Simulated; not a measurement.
# Amorphous ZrO2: relaxed series by density

How do energy, pressure, coordination, bond lengths and Kohn-Sham gap change along the series, after relaxation, and how far does the answer hang on the functional?

Calculated with an electronic-structure code: Kohn-Sham DFT, PBE, PAW (set soft_2), plane waves; cutoff 420 eV, fermi-dirac smearing of 0.025 eV. The atoms of each member were relaxed at this level, then solved at fixed geometry at the other levels. Cutoffs: 420 eV for PBE, HSE06 and PBEsol; 500 eV for r2SCAN.

First member, as built: 84 atoms (28 Zr, 56 O) placed at random at 4.47 g/cm³, melted at 5000 K for 10 ps at fixed volume with the Morse and Coulomb pair potential with partial charges (Pedone, Malavasi, Menziani, Cormack and Segre, J. Phys. Chem. B 110, 11780 (2006)). Quenched from 5000 K to 300 K at 50 K/ps and fixed volume, held 5 ps, then minimised at fixed cell.

Last member, as built: 84 atoms (28 Zr, 56 O) placed at random at 5.36 g/cm³, melted at 5000 K for 10 ps at fixed volume with the Morse and Coulomb pair potential with partial charges (Pedone, Malavasi, Menziani, Cormack and Segre, J. Phys. Chem. B 110, 11780 (2006)). Quenched from 5000 K to 300 K at 50 K/ps and fixed volume, held 5 ps, then minimised at fixed cell.

**Members**

| density (g/cm³) | formula | k-mesh | relaxation steps | r.m.s. move (Å) |
| --- | --- | --- | --- | --- |
| 4.472 | Zr28O56 | 1×1×1 | 16 | 0.30 |
| 4.68 | Zr28O56 | 1×1×1 | 13 | 0.28 |
| 4.888 | Zr28O56 | 1×1×1 | 12 | 0.17 |
| 5.044 | Zr28O56 | 1×1×1 | 12 | 0.27 |
| 5.2 | Zr28O56 | 1×1×1 | 10 | 0.16 |
| 5.356 | Zr28O56 | 1×1×1 | 10 | 0.18 |

**Bond lengths**

Mean bond lengths after relaxation, in Å; a dash marks fewer than three bonds of that kind, or a pair for which no cutoff was found in that cell:

| density (g/cm³) | O-Zr |
| --- | --- |
| 4.472 | 2.155 |
| 4.68 | 2.166 |
| 4.888 | 2.170 |
| 5.044 | 2.162 |
| 5.2 | 2.175 |
| 5.356 | 2.160 |

**Energy, pressure and neighbours**

| density (g/cm³) | energy over the lowest, PBE (meV/atom) | pressure, PBE (GPa) | pressure, r2SCAN (GPa) | pressure, PBEsol (GPa) | pressure, HSE06 (GPa) | mean neighbours of O | mean neighbours of Zr |
| --- | --- | --- | --- | --- | --- | --- | --- |
| 4.472 | 41.9 | -5.79 | -8.66 | -10.16 | -10.31 | 2.84 | 5.68 |
| 4.68 | 9.2 | -5.59 | -8.60 | -10.30 | -10.38 | 3.00 | 6.00 |
| 4.888 | 2.7 | -5.64 | -8.81 | -10.68 | -10.69 | 3.05 | 6.11 |
| 5.044 | 18.1 | -3.50 | -6.71 | -8.79 | -8.68 | 3.07 | 6.14 |
| 5.2 | 4.6 | -2.13 | -5.42 | -7.70 | -7.48 | 3.20 | 6.39 |
| 5.356 | 0.0 | 1.60 | -1.68 | -4.26 | -3.88 | 3.21 | 6.43 |

Neighbours are counted within each cell's own cutoffs, set at the first minimum of g(r).

**Kohn-Sham gap**

Highest filled to lowest empty Kohn-Sham level on each run's k-points, in eV; a dash marks a run that is missing or shows no clear gap:

| density (g/cm³) | PBE | PBE, denser mesh | HSE06 | r2SCAN | PBEsol |
| --- | --- | --- | --- | --- | --- |
| 4.472 | 3.741 | 3.706 | 5.258 | 4.197 | 3.693 |
| 4.68 | 3.670 | 3.668 | 5.188 | 4.133 | 3.609 |
| 4.888 | 3.438 | 3.386 | 4.918 | 3.873 | 3.388 |
| 5.044 | 3.576 | 3.482 | 5.088 | 4.031 | 3.520 |
| 5.2 | 3.530 | 3.517 | 5.090 | 3.998 | 3.475 |
| 5.356 | 3.427 | 3.400 | 4.924 | 3.875 | 3.370 |

Meshes: PBE 1×1×1; PBE, denser mesh 2×2×2; HSE06 1×1×1; r2SCAN 1×1×1; PBEsol 1×1×1.

**Findings**

Over the members that hold them, O-Zr spans 2.155 to 2.175 Å. The energy is lowest at 5.356 g/cm³ and highest at 4.472 g/cm³, 42 meV/atom above, with each member a sample of its own. The pressure with PBE goes from -5.8 GPa at 4.47 to 1.6 GPa at 5.36 g/cm³; it passes zero between 5.2 and 5.356. The pressure with r2SCAN is lowest at 4.89 g/cm³ (-8.8 GPa) and highest at 5.36 g/cm³ (-1.7 GPa), rising overall but not at every step. The mean number of neighbours of O goes steadily from 2.84 at 4.47 to 3.21 at 5.36 g/cm³. The mean number of neighbours of Zr goes steadily from 5.68 at 4.47 to 6.43 at 5.36 g/cm³. With PBE on a denser mesh the gap is lowest at 4.89 g/cm³ (3.39 eV) and highest at 4.47 g/cm³ (3.71 eV). With HSE06 the gap lies between 4.92 and 5.26 eV, with no steady trend. At equal mesh (against semilocal runs on HSE06's own mesh) HSE06 changes the gap by +1.48 to +1.56 eV over 6 members, a nearly rigid shift. r2SCAN changes the gap by +0.44 to +0.47 eV against PBE. PBEsol changes the gap by -0.06 to -0.05 eV against PBE.

Limits: Each member is one sample from a quench far faster than in a laboratory, so scatter between samples enters every column, and tail or defect levels can set the gap. All levels share the geometry relaxed with PBE. The network of bonds at the start is that of the classical potential that made the cell, and needn't be the one that DFT or experiment would give. In some runs the program notes that it cut back its work space to fit the memory limit, the exchange threshold is loose for the stress and the SCF threshold is loose for the stress.

Measured cost of this study's runs, whether or not they are used above (ZrO2, 84 atoms), on shared hosts:

| run | level | k-mesh | cutoff | hardware | runs | wall time |
| --- | --- | --- | --- | --- | --- | --- |
| SCF | PBE | 1×1×1 | 420 eV | 4 threads of Arm Neoverse V1 | 2 | 16 to 22 s each |
| relaxation of atoms | PBE | 1×1×1 | 420 eV | 4 threads of Arm Neoverse V1 | 2 | 2.3 to 2.4 min each |
| SCF and DOS | PBE | 1×1×1 to 2×2×2 | 420 eV | 4 threads of Arm Neoverse V1 | 4 | 23 s to 4.3 min each |
| SCF and DOS | HSE06 | 1×1×1 | 420 eV | 4 threads of Arm Neoverse V1 | 2 | 6.4 to 7.4 min each |
| SCF and DOS | r2SCAN | 1×1×1 | 500 eV | 4 threads of Arm Neoverse V1 | 2 | 55 to 69 s each |
| SCF and DOS | PBEsol | 1×1×1 | 420 eV | 4 threads of Arm Neoverse V1 | 2 | 24 to 30 s each |
| SCF | PBE | 1×1×1 | 420 eV | 4 threads of Arm Neoverse V2 | 1 | 13 s |
| relaxation of atoms | PBE | 1×1×1 | 420 eV | 4 threads of Arm Neoverse V2 | 1 | 1.7 min |
| SCF and DOS | PBE | 1×1×1 to 2×2×2 | 420 eV | 4 threads of Arm Neoverse V2 | 2 | 19 s to 2.8 min each |
| SCF and DOS | HSE06 | 1×1×1 | 420 eV | 4 threads of Arm Neoverse V2 | 1 | 4.9 min |
| SCF and DOS | r2SCAN | 1×1×1 | 500 eV | 4 threads of Arm Neoverse V2 | 1 | 41 s |
| SCF and DOS | PBEsol | 1×1×1 | 420 eV | 4 threads of Arm Neoverse V2 | 1 | 19 s |
| SCF | PBE | 1×1×1 | 420 eV | 4 threads of AMD EPYC 9R14 (Zen 4) | 1 | 8 s |
| relaxation of atoms | PBE | 1×1×1 | 420 eV | 4 threads of AMD EPYC 9R14 (Zen 4) | 1 | 55 s |
| SCF and DOS | PBE | 1×1×1 to 2×2×2 | 420 eV | 4 threads of AMD EPYC 9R14 (Zen 4) | 2 | 12 s to 1.7 min each |
| SCF and DOS | HSE06 | 1×1×1 | 420 eV | 4 threads of AMD EPYC 9R14 (Zen 4) | 1 | 3.1 min |
| SCF and DOS | r2SCAN | 1×1×1 | 500 eV | 4 threads of AMD EPYC 9R14 (Zen 4) | 1 | 24 s |
| SCF and DOS | PBEsol | 1×1×1 | 420 eV | 4 threads of AMD EPYC 9R14 (Zen 4) | 1 | 11 s |
| SCF | PBE | 1×1×1 | 420 eV | 4 threads of Intel Xeon Platinum 8488C (Sapphire Rapids) | 1 | 8.9 s |
| relaxation of atoms | PBE | 1×1×1 | 420 eV | 4 threads of Intel Xeon Platinum 8488C (Sapphire Rapids) | 1 | 57 s |
| SCF and DOS | PBE | 1×1×1 to 2×2×2 | 420 eV | 4 threads of Intel Xeon Platinum 8488C (Sapphire Rapids) | 2 | 12 s to 1.7 min each |
| SCF and DOS | HSE06 | 1×1×1 | 420 eV | 4 threads of Intel Xeon Platinum 8488C (Sapphire Rapids) | 1 | 3.5 min |
| SCF and DOS | r2SCAN | 1×1×1 | 500 eV | 4 threads of Intel Xeon Platinum 8488C (Sapphire Rapids) | 1 | 29 s |
| SCF and DOS | PBEsol | 1×1×1 | 420 eV | 4 threads of Intel Xeon Platinum 8488C (Sapphire Rapids) | 1 | 13 s |
| SCF | PBE | 1×1×1 | 420 eV | 4 threads of Intel Xeon at 2.60GHz (Ice Lake) | 1 | 9.6 s |
| relaxation of atoms | PBE | 1×1×1 | 420 eV | 4 threads of Intel Xeon at 2.60GHz (Ice Lake) | 1 | 1.8 min |
| SCF and DOS | PBE | 1×1×1 to 2×2×2 | 420 eV | 4 threads of Intel Xeon at 2.60GHz (Ice Lake) | 2 | 13 s to 2.2 min each |
| SCF and DOS | HSE06 | 1×1×1 | 420 eV | 4 threads of Intel Xeon at 2.60GHz (Ice Lake) | 1 | 4 min |
| SCF and DOS | r2SCAN | 1×1×1 | 500 eV | 4 threads of Intel Xeon at 2.60GHz (Ice Lake) | 1 | 34 s |
| SCF and DOS | PBEsol | 1×1×1 | 420 eV | 4 threads of Intel Xeon at 2.60GHz (Ice Lake) | 1 | 14 s |

[Hosts, paths, dates, database ids (printed as entryN), source tags and the programs' standing remarks are cut or masked in the printed files.]
